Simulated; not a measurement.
# H_O (0) in a 44-atom cell of In2Si2O7 (C2/m)

Aim: the structure, spin and electronic states of H_O in In2Si2O7 (C2/m) with charge 0. The model is a cell of 44 host atoms with 1 O taken out and 1 H put in.

Calculated with an electronic-structure code; plane-wave PAW DFT, PBEsol; relaxation and single points of a defect supercell.

### 1. Starting point

The cell holds 44 atoms: 8 In, 8 Si, 27 O and 1 H. Cell: a = 9.855 Å, b = 7.251 Å, c = 10.900 Å, α = 62.0°, β = 50.8°, γ = 77.5°. It derives from In2Si2O7 (space group C2/m). Nearest the centre at fractional (0.570, 0.649, 0.587): H28 at 0.00 Å, Si11 at 1.64 Å, In8 at 2.12 Å, In2 at 2.24 Å, O35 at 2.64 Å, O18 at 2.66 Å, O21 at 2.71 Å, O43 at 2.72 Å.

Screening for the image-charge correction: ε∞ = principal values (3.35, 3.50, 3.70), ε0 = principal values (8.21, 8.85, 11.48), computed on the host (DFPT, PBEsol).

The cell's shortest repeat is 7.3 Å.

The total moment is held at 1 μB.

### 2. Relaxation, PBEsol

Each atom starts 0.08 Å or so off its site in a random direction. Forces are taken at one point at (¼, ¼, ¼). The electron count is odd, so at least one spin is unpaired; this run locks the moment at 1 μB.

q0_M1.relax/input.yaml

```yaml
crystal:
  lattice:
    - [-1.04047277, 8.64923477, 4.60844663]
    - [5.59263573, 0.0, 4.6144771]
    - [6.6331085, 8.64923477, 0.00603047]
  atoms:
    - { symbol: In, position: [0.34620636, 0.65379364, 0.34620636] }
    - { symbol: In, position: [0.34620636, 0.65379364, 0.84620636] }
    - { symbol: In, position: [0.84620636, 0.15379364, 0.34620636] }
    - { symbol: In, position: [0.84620636, 0.15379364, 0.84620636] }
    - { symbol: In, position: [0.15379364, 0.84620636, 0.15379364] }
    - { symbol: In, position: [0.15379364, 0.84620636, 0.65379364] }
    - { symbol: In, position: [0.65379364, 0.34620636, 0.15379364] }
    - { symbol: In, position: [0.65379364, 0.34620636, 0.65379364] }
    - { symbol: Si, position: [0.09404068, 0.31571502, 0.40595932] }
    - { symbol: Si, position: [0.09404068, 0.31571502, 0.90595932] }
    - { symbol: Si, position: [0.59404068, 0.81571502, 0.40595932] }
    - { symbol: Si, position: [0.59404068, 0.81571502, 0.90595932] }
    - { symbol: Si, position: [0.40595932, 0.18428498, 0.09404068] }
    - { symbol: Si, position: [0.40595932, 0.18428498, 0.59404068] }
    - { symbol: Si, position: [0.90595932, 0.68428498, 0.09404068] }
    - { symbol: Si, position: [0.90595932, 0.68428498, 0.59404068] }
    - { symbol: O, position: [0.43014603, 0.35124674, 0.41306831] }
    - { symbol: O, position: [0.43014603, 0.35124674, 0.91306831] }
    - { symbol: O, position: [0.93014603, 0.85124674, 0.41306831] }
    - { symbol: O, position: [0.93014603, 0.85124674, 0.91306831] }
    - { symbol: O, position: [0.41306831, 0.80553892, 0.43014603] }
    - { symbol: O, position: [0.41306831, 0.80553892, 0.93014603] }
    - { symbol: O, position: [0.91306831, 0.30553892, 0.43014603] }
    - { symbol: O, position: [0.91306831, 0.30553892, 0.93014603] }
    - { symbol: O, position: [0.06985397, 0.14875326, 0.08693169] }
    - { symbol: O, position: [0.06985397, 0.14875326, 0.58693169] }
    - { symbol: O, position: [0.56985397, 0.64875326, 0.08693169] }
    - { symbol: H, position: [0.56985397, 0.64875326, 0.58693169] }
    - { symbol: O, position: [0.08693169, 0.69446108, 0.06985397] }
    - { symbol: O, position: [0.08693169, 0.69446108, 0.56985397] }
    - { symbol: O, position: [0.58693169, 0.19446108, 0.06985397] }
    - { symbol: O, position: [0.58693169, 0.19446108, 0.56985397] }
    - { symbol: O, position: [0.25, 0.25, 0.25] }
    - { symbol: O, position: [0.25, 0.25, 0.75] }
    - { symbol: O, position: [0.75, 0.75, 0.25] }
    - { symbol: O, position: [0.75, 0.75, 0.75] }
    - { symbol: O, position: [0.33731035, 0.94518124, 0.16268965] }
    - { symbol: O, position: [0.33731035, 0.94518124, 0.66268965] }
    - { symbol: O, position: [0.83731035, 0.44518124, 0.16268965] }
    - { symbol: O, position: [0.83731035, 0.44518124, 0.66268965] }
    - { symbol: O, position: [0.16268965, 0.55481876, 0.33731035] }
    - { symbol: O, position: [0.16268965, 0.55481876, 0.83731035] }
    - { symbol: O, position: [0.66268965, 0.05481876, 0.33731035] }
    - { symbol: O, position: [0.66268965, 0.05481876, 0.83731035] }
  host:
    repeats: [1, 1, 1]
    atoms:
      - { symbol: In, position: [0.34620636, 0.65379364, 0.34620636] }
      - { symbol: In, position: [0.34620636, 0.65379364, 0.84620636] }
      # ... 42 more atoms of the perfect host
basis:
  ecutwfc: 420
  xc_grid: 2
hamiltonian:
  xc: pbesol
kpoints:
  mp_grid: { grid: [1, 1, 1], shift: [0.25, 0.25, 0.25] }
magnetization:
  spin_polarized: true
  initial_magnetization: 1
  spin_locking: { lock_magnetization: hard }
scf:
  occupations: { method: fixed }
  max_iter: 100
output:
  forces: true
  charged_corrections:
    epsilon: [[3.69, 0.0, 0.05], [0.0, 3.5, 0.0], [0.05, 0.0, 3.36]]
    static_epsilon: [[11.04, 0.0, -1.11], [0.0, 8.85, 0.0], [-1.11, 0.0, 8.65]]
    defect_position: [0.569902, 0.648773, 0.585768]
relax:
  f_tol: 0.01
  max_steps: 80
  random_displacement: { amplitude: 0.08, seed: 7489 }
checkpoint:
  write: "../q0_M1.relax.run"
  compress: false
  write_wavefunctions: true
  write_every: 100000
```

The run is started by

```
> dft run input.yaml --threads 8 --pin off --max-ram 13189MiB --backend cpu --events-out ev --progress --plain --runs-dir out
```

Numbers of over 12 decimals in the logs are rounded to 6 here.

What it wrote:

```text
[... repeated set-up lines and file paths are left out, and long positions are rounded to six places ...]
Engine: dft, aarch64-unknown-linux-gnu
Pseudopotentials: kind: paw
Pseudopotential: In, paw, valence charge 13, recommended cutoff 420 eV (normal), In.paw
Pseudopotential: Si, paw, valence charge 4, recommended cutoff 420 eV (normal), Si.paw
Pseudopotential: O, paw, valence charge 6, recommended cutoff 420 eV (normal), O.paw
Pseudopotential: H, paw, valence charge 1, recommended cutoff 420 eV (normal), H.paw
Functional definition: PBEsol
  exchange = pbesol_x
  correlation = pbesol_c
Crystal: 44 atoms, lattice volume = 528.894 Å³
Basis set: ecut = 420 eV, 10349 PW (Γ), exchange–correlation on 144×100×150 points (8 copies of the dense FFT grid, shifted against one another)
Bands: 194, of which v1, the nominal top of the filled ones, is band 150 counted from 1 (149 counted from 0)
Symmetry: 1 space group operations
k-points: 1
Non-local potential: In, projectors of the file, l = 0: 2, l = 1: 2, l = 2: 2, l = 3: 2
Non-local potential: Si, projectors of the file, l = 0: 2, l = 1: 2, l = 2: 2
Non-local potential: O, projectors of the file, l = 0: 2, l = 1: 2, l = 2: 1
Non-local potential: H, projectors of the file, l = 0: 2, l = 1: 1
PAW form: soft (Blöchl's): semilocal exchange-correlation on the pseudo side does not see the compensation charge
PAW frozen core: In, regenerated for the run's functional, and the local potential with it (the file was generated under x = pbe(κ = 0.804, μ = 0.219515), c = pbe(β = 0.066725))
PAW frozen core: Si, regenerated for the run's functional, and the local potential with it (the file was generated under x = pbe(κ = 0.804, μ = 0.219515), c = pbe(β = 0.066725))
PAW frozen core: O, regenerated for the run's functional, and the local potential with it (the file was generated under x = pbe(κ = 0.804, μ = 0.219515), c = pbe(β = 0.066725))
PAW one-centre angular grid: In, 590 points (default); XC on 64 Gauss nodes
PAW one-centre angular grid: Si, 110 points (default); XC on 64 Gauss nodes
PAW one-centre angular grid: O, 110 points (default); XC on 64 Gauss nodes
PAW one-centre angular grid: H, 110 points (default); XC on 64 Gauss nodes
Initial density: superposition of atomic densities (chi_scale 0.1, normalization cell, long waves kept (reshape's long-wave potential 0.29 eV rms))
Starting moments: Σ|m| = 1 μB on 44 of 44 sites
Initial wavefunctions: pseudopotential atomic-orbital guess
Functional: x = pbesol(κ = 0.804, μ = 0.123457), c = pbesol(β = 0.046)
SCF iter   1: F=—  HF=-64369.711300 eV  |F-HF|=—  |Δ(HF+E_count)|=         —  Δρ=4.62e-2 (↑4.51e-2 ↓4.62e-2)  dr2=4.08e1  dr2_m=8.65e-2  M=1.000 μB ∫|m|=1.030 μB  β_m=0.30  ethr=3.10e-3  ⟨swp⟩=5.0  Hψ=1278  notcnv=0  defer=84
preconditioner: auto → Resta (q_TF=auto, 2.481 Å⁻¹)  ε∞=3.6  [insulator: Δε(μ)=0.663 eV  Ē_g=17.393 eV  n_scr=134 (ndim 8)  ℏωp=27.9 eV  f_vac=0.000  ε∞_Penn≈3.6]
spin=Collinear: Resta preconditioning applied to the charge; magnetization (m = ρ↑ − ρ↓) channel mixes plain (no charge-response kernel on spin).
SCF iter   2: F=—  HF=-64361.456160 eV  |F-HF|=—  |Δ(HF+E_count)|=    8.26e0  Δρ=2.82e-2 (↑2.75e-2 ↓2.82e-2)  dr2=1.47e1  dr2_m=3.99e-2  M=1.000 μB ∫|m|=1.030 μB  β_m=0.50  ethr=3.10e-3  ⟨swp⟩=2.0  Hψ=641  notcnv=0  defer=84
SCF iter   3: F=—  HF=-64357.226045 eV  |F-HF|=—  |Δ(HF+E_count)|=    4.23e0  Δρ=7.76e-3 (↑7.52e-3 ↓7.76e-3)  dr2=1.01e0  dr2_m=1.69e-3  M=1.000 μB ∫|m|=1.049 μB  β_m=0.60  ethr=3.10e-3  ⟨swp⟩=2.5  Hψ=624  notcnv=0  defer=83
SCF iter   4: F=—  HF=-64357.027350 eV  |F-HF|=—  |Δ(HF+E_count)|=   1.99e-1  Δρ=2.03e-3 (↑2.03e-3 ↓2.03e-3)  dr2=8.14e-2  dr2_m=1.32e-4  M=1.000 μB ∫|m|=1.062 μB  β_m=0.72  ethr=3.38e-4  ⟨swp⟩=3.0  Hψ=680  notcnv=0  defer=85
SCF iter   5: F=—  HF=-64357.046278 eV  |F-HF|=—  |Δ(HF+E_count)|=   1.89e-2  Δρ=8.19e-4 (↑8.19e-4 ↓7.99e-4)  dr2=1.45e-2  dr2_m=2.90e-5  M=1.000 μB ∫|m|=1.065 μB  β_m=0.75  ethr=2.72e-5  ⟨swp⟩=2.0  Hψ=484  notcnv=0  defer=85
SCF iter   6: F=—  HF=-64357.049768 eV  |F-HF|=—  |Δ(HF+E_count)|=   3.49e-3  Δρ=4.84e-4 (↑4.84e-4 ↓4.76e-4)  dr2=4.42e-3  dr2_m=5.77e-6  M=1.000 μB ∫|m|=1.066 μB  β_m=0.72  ethr=4.83e-6  ⟨swp⟩=2.0  Hψ=620  notcnv=0  defer=85
SCF iter   7: F=—  HF=-64357.050524 eV  |F-HF|=—  |Δ(HF+E_count)|=   7.55e-4  Δρ=1.11e-4 (↑1.11e-4 ↓1.11e-4)  dr2=2.57e-4  dr2_m=6.56e-7  M=1.000 μB ∫|m|=1.066 μB  β_m=0.75  ethr=1.48e-6  ⟨swp⟩=2.0  Hψ=482  notcnv=0  defer=85
SCF iter   8: F=—  HF=-64357.050742 eV  |F-HF|=—  |Δ(HF+E_count)|=   2.19e-4  Δρ=6.09e-5 (↑6.09e-5 ↓6.09e-5)  dr2=5.91e-5  dr2_m=3.09e-8  M=1.000 μB ∫|m|=1.066 μB  β_m=0.70  ethr=8.60e-8  ⟨swp⟩=2.0  Hψ=687  notcnv=0  defer=78
SCF iter   9: F=—  HF=-64357.050762 eV  |F-HF|=—  |Δ(HF+E_count)|=   1.94e-5  Δρ=1.71e-5 (↑1.71e-5 ↓1.60e-5)  dr2=5.08e-6  dr2_m=4.11e-8  M=1.000 μB ∫|m|=1.066 μB  β_m=0.74  ethr=1.98e-8  ⟨swp⟩=2.0  Hψ=616  notcnv=0  defer=78
SCF iter  10: F=-64357.050766 eV  HF=-64357.050766 eV  |F-HF|=1.49e-7  |Δ(HF+E_count)|=   4.51e-6  Δρ=6.84e-6 (↑6.84e-6 ↓6.50e-6)  dr2=8.22e-7  dr2_m=5.56e-9  M=1.000 μB ∫|m|=1.066 μB  ethr=8.36e-10  ⟨swp⟩=4.0  Hψ=1032  notcnv=0
SCF 1 converged in 10 iterations: F = -64357.050766 eV  dr2 = 8.22e-7
  greatest PAW one-centre occupation: 0.991 electrons in one spin orbital (limit 2), on the In atom at site 0 (counted from 0), in its partial waves of l = 2
relax step   1: F+E_penalty+E_count = -64357.05076637 eV  Δ(F+E_penalty+E_count) = +0.000e0 eV  max|allowed force component| = 6.715e0 eV/Å  Δτ_max = 0.0000 Å  (10 SCF iters, dr2 threshold 2.50e-6 eV, accepted)
[... the SCF cycles and remarks between the steps are left out from here to the last step ...]
relax step   2: F+E_penalty+E_count = -64359.82196228 eV  Δ(F+E_penalty+E_count) = -2.771e0 eV  max|allowed force component| = 3.638e0 eV/Å  Δτ_max = 0.1998 Å  (7 SCF iters, dr2 threshold 1.00e-4 eV, accepted)
relax step   3: F+E_penalty+E_count = -64361.01819641 eV  Δ(F+E_penalty+E_count) = -1.196e0 eV  max|allowed force component| = 4.393e-1 eV/Å  Δτ_max = 0.2000 Å  (6 SCF iters, dr2 threshold 1.00e-4 eV, accepted)
relax step   4: F+E_penalty+E_count = -64361.03519436 eV  Δ(F+E_penalty+E_count) = -1.700e-2 eV  max|allowed force component| = 5.001e-1 eV/Å  Δτ_max = 0.2000 Å  (7 SCF iters, dr2 threshold 1.21e-5 eV, accepted)
relax step   5: F+E_penalty+E_count = -64361.08319125 eV  Δ(F+E_penalty+E_count) = -4.800e-2 eV  max|allowed force component| = 2.876e-1 eV/Å  Δτ_max = 0.0894 Å  (6 SCF iters, dr2 threshold 1.56e-5 eV, accepted)
relax step   6: F+E_penalty+E_count = -64361.07576793 eV  Δ(F+E_penalty+E_count) = +7.423e-3 eV  max|allowed force component| = 1.784e-1 eV/Å  Δτ_max = 0.2000 Å  (6 SCF iters, dr2 threshold 2.74e-5 eV, rejected (line search))
relax step   7: F+E_penalty+E_count = -64361.10431363 eV  Δ(F+E_penalty+E_count) = -2.112e-2 eV  max|allowed force component| = 3.703e-2 eV/Å  Δτ_max = 0.0800 Å  (9 SCF iters, accepted)
relax step   8: F+E_penalty+E_count = -64361.10550801 eV  Δ(F+E_penalty+E_count) = -1.194e-3 eV  max|allowed force component| = 3.452e-2 eV/Å  Δτ_max = 0.0424 Å  (8 SCF iters, accepted)
relax step   9: F+E_penalty+E_count = -64361.10585540 eV  Δ(F+E_penalty+E_count) = -3.474e-4 eV  max|allowed force component| = 2.027e-2 eV/Å  Δτ_max = 0.0131 Å  (7 SCF iters, accepted)
relax step  10: F+E_penalty+E_count = -64361.10600052 eV  Δ(F+E_penalty+E_count) = -1.451e-4 eV  max|allowed force component| = 5.581e-3 eV/Å  Δτ_max = 0.0101 Å  (6 SCF iters, dr2 threshold 1.42e-7 eV, accepted)
iter 1 solved again at ethr=8.81e-12 eV; its pass at ethr=3.10e-3 eV (dr2=2.63e-8 eV) is discarded
SCF iter   1: F=—  HF=-64361.106001 eV  |F-HF|=—  |Δ(HF+E_count)|=         —  Δρ=1.24e-6 (↑1.24e-6 ↓1.22e-6)  dr2=2.63e-8  dr2_m=5.24e-11  M=1.000 μB ∫|m|=1.067 μB  β_m=0.30  ethr=8.81e-12  ⟨swp⟩=1.0  Hψ=902  notcnv=0  defer=75
SCF iter   2: F=-64361.106001 eV  HF=-64361.106001 eV  |F-HF|=8.76e-9  |Δ(HF+E_count)|=   3.49e-9  Δρ=7.71e-7 (↑7.71e-7 ↓7.59e-7)  dr2=1.17e-8  dr2_m=3.02e-11  M=1.000 μB ∫|m|=1.067 μB  ethr=8.80e-12  ⟨swp⟩=3.0  Hψ=697  notcnv=0
SCF 11 converged in 2 iterations: F = -64361.106001 eV  dr2 = 1.17e-8
relax step  11: F+E_penalty+E_count = -64361.10600053 eV  Δ(F+E_penalty+E_count) = -6.505e-9 eV  max|allowed force component| = 5.583e-3 eV/Å  Δτ_max = 0.0000 Å  (2 SCF iters, accepted)
NSCF: frozen V_eff on 1 k-points
the band table was solved once a step of the walk had ended and its energy, with any forces and stress, was formed, with the checks that follow a solve (1921 applications of the Hamiltonian). They found nothing against the state; [...]
SCF converged after 2 iterations
Magnetization: 1.0000 μB (150.0000 up, 149.0000 down)
Absolute magnetization: 1.0417 μB (∫|ρ↑−ρ↓|, with the PAW one-centre terms)
Spin contamination: 0.0010 ħ² per cell (⟨S²⟩ above its minimum at these occupations)
Per-site moments (μB) at R_I (Å): [(0.00282716, 0.872251), (0.00763764, 0.864828), (0.00643417, 0.870126), [... 41 left out ...]
Free energy (F): -64361.106001 eV
Harris-Foulkes:  -64361.106001 eV  (|F-HF|=8.76e-9)
Internal energy: -64361.106001 eV  (E = F + TS)
E sigma→0 (E₀):  -64361.106001 eV
Fermi energy:    9.282816 (↑ 9.282816, ↓ 6.172486) eV
--- Per-component energies (eV) ---
  E_band       = -520.867289
  E_kinetic    = 7112.898599
  E_local      = -20431.103074  (includes V_loc(G=0)·N_el)
  E_nonlocal   = 4485.208200
  E_hartree    = 7762.305084
  E_xc         = -4119.947344
  E_vxc        = -3711.723662  (∫ρ·V_xc dr)
  E_paw        = -40844.315844  (= ΣΔE_a)
  E_vpaw       = -3500.824899  (= ΣTr[D̂ρ^β])
  E_aug_tail   = 0.066404  (compensation charges beyond the density's cutoff)
  E_ewald      = -18329.310503
  E_core_change = 3.092479  (= ΣΔE_core)
  E_smearing   = -0.000000  (= −TS)
  E_closure    = -0.000000  (closes the sum)
  Σ components = -64361.106001   (vs F -64361.106001, Δ=0.00e0)
--- Forces (eV/Å), atoms counted from 1 ---
  atom   1  In    -0.00009297     0.00331685    -0.00209295
  atom   2  In     0.00261168    -0.00338111    -0.00271138
  [... 5 atoms left out ...]
  atom   8  In     0.00078517    -0.00213391     0.00008149
  [... 2 atoms left out ...]
  atom  11  Si    -0.00014119     0.00068797     0.00024136
  [... 6 atoms left out ...]
  atom  18  O      0.00274004     0.00158327    -0.00257043
  atom  19  O     -0.00073679    -0.00213056    -0.00333447
  [... 1 atom left out ...]
  atom  21  O     -0.00090270    -0.00241489    -0.00172744
  [... 6 atoms left out ...]
  atom  28  H      0.00083847     0.00085355     0.00182859
  [... 6 atoms left out ...]
  atom  35  O     -0.00203291     0.00140453     0.00094212
  [... 2 atoms left out ...]
  atom  38  O     -0.00088367     0.00125431    -0.00336247
  [... 4 atoms left out ...]
  atom  43  O     -0.00130184     0.00004856     0.00455437
  [... 1 atom left out ...]
  max |Σ_I F_I| component: 1.51e-5 eV/Å
--- Band table (eV) ---
  k-point 0 ↑: bands = ["-12.7461", "-12.5498", "-12.4496", "-12.3872", [... 186 left out ...] "17.0816", "17.1425", "17.1953", "17.3176"]
  k-point 0 ↓: bands = ["-12.7341", "-12.5384", "-12.4389", "-12.3748", [... 186 left out ...] "17.1201", "17.1860", "17.2297", "17.3649"]
--- Relaxed structure (11 steps of the walk, 10 accepted, 0 SCFs on fresh bases) ---
  F+E_penalty+E_count = -64361.10600053 eV   max|allowed force component| = 5.583e-3 eV/Å
  atoms:
    - { symbol: In, position: [0.343597, 0.651310, 0.349573] }
    - { symbol: In, position: [0.322787, 0.649216, 0.873620] }
    [... 5 atoms left out ...]
    - { symbol: In, position: [0.654925, 0.338268, 0.653810] }
    [... 2 atoms left out ...]
    - { symbol: Si, position: [0.588905, 0.832777, 0.397659] }
    [... 6 atoms left out ...]
    - { symbol: O, position: [0.430587, 0.363471, 0.913167] }
    - { symbol: O, position: [0.918459, 0.845011, 0.419885] }
    [... 1 atom left out ...]
    - { symbol: O, position: [0.405557, 0.810579, 0.431602] }
    [... 6 atoms left out ...]
    - { symbol: H, position: [0.576437, 0.686161, 0.559356] }
    [... 6 atoms left out ...]
    - { symbol: O, position: [0.734567, 0.746386, 0.253451] }
    [... 2 atoms left out ...]
    - { symbol: O, position: [0.346239, 0.931242, 0.660882] }
    [... 4 atoms left out ...]
    - { symbol: O, position: [0.668516, 0.065326, 0.323559] }
    [... 1 atom left out ...]
```

Elapsed: 86 s, on 8 threads of Arm Neoverse N1, shared host; peak memory 1.6 GiB.

Relaxation path:

| step | energy less that of the first step (eV) | largest force component (eV/Å) |
| --- | --- | --- |
| 1 | 0.0000 | 6.7155 |
| 2 | -2.7712 | 3.6381 |
| 3 | -3.9674 | 0.4393 |
| 4 | -3.9844 | 0.5001 |
| 5 | -4.0324 | 0.2876 |
| 6 | -4.0250 | 0.1784 |
| 7 | -4.0535 | 0.0370 |
| 8 | -4.0547 | 0.0345 |
| 9 | -4.0551 | 0.0203 |
| 10 | -4.0552 | 0.0056 |
| 11 | -4.0552 | 0.0056 |

Relaxation step 6 was tried and not accepted.

The atoms that moved most (Å, from the sites as typed, ahead of the random displacement, the mean shift of all atoms taken out):

| atom | dx | dy | dz | length |
| --- | --- | --- | --- | --- |
| H28 | 0.010 | -0.186 | 0.203 | 0.276 |
| In2 | 0.172 | 0.030 | -0.128 | 0.216 |
| O35 | 0.010 | -0.108 | -0.087 | 0.139 |
| O32 | -0.121 | 0.027 | -0.061 | 0.138 |
| Si11 | 0.037 | -0.120 | 0.056 | 0.138 |
| O34 | -0.074 | 0.070 | -0.092 | 0.137 |
| O33 | 0.019 | 0.089 | 0.091 | 0.129 |
| O38 | -0.108 | 0.057 | -0.023 | 0.125 |

The largest force component ends at 0.0056 eV/Å, within the tolerance of 0.01 eV/Å. The energy fell by 4.06 eV, counted from the randomly displaced start.

Neighbours of H28 at the end:

| atom | distance (Å) |
| --- | --- |
| Si11 | 1.508 |
| In8 | 2.397 |
| O35 | 2.468 |
| O38 | 2.541 |
| O43 | 2.545 |
| In2 | 2.579 |
| O21 | 2.592 |
| O18 | 2.895 |
| O19 | 2.924 |

[end of part 1 of 2]

[Logs are printed without paths, hosts, clocks, repeated set-up lines and the standing remarks that a program may print on its own settings, such as how far it seeks lower states.]

[Hosts, paths, dates, database ids (printed as entryN), source tags and the programs' standing remarks are cut or masked in the printed files.]

[A defect's name tells the site on which it was built; relaxed atoms can leave that site.]

[For some hosts the program warned that the k-mesh of the response run may be too coarse for force constants and the static dielectric constant; such warnings are not shown here.]
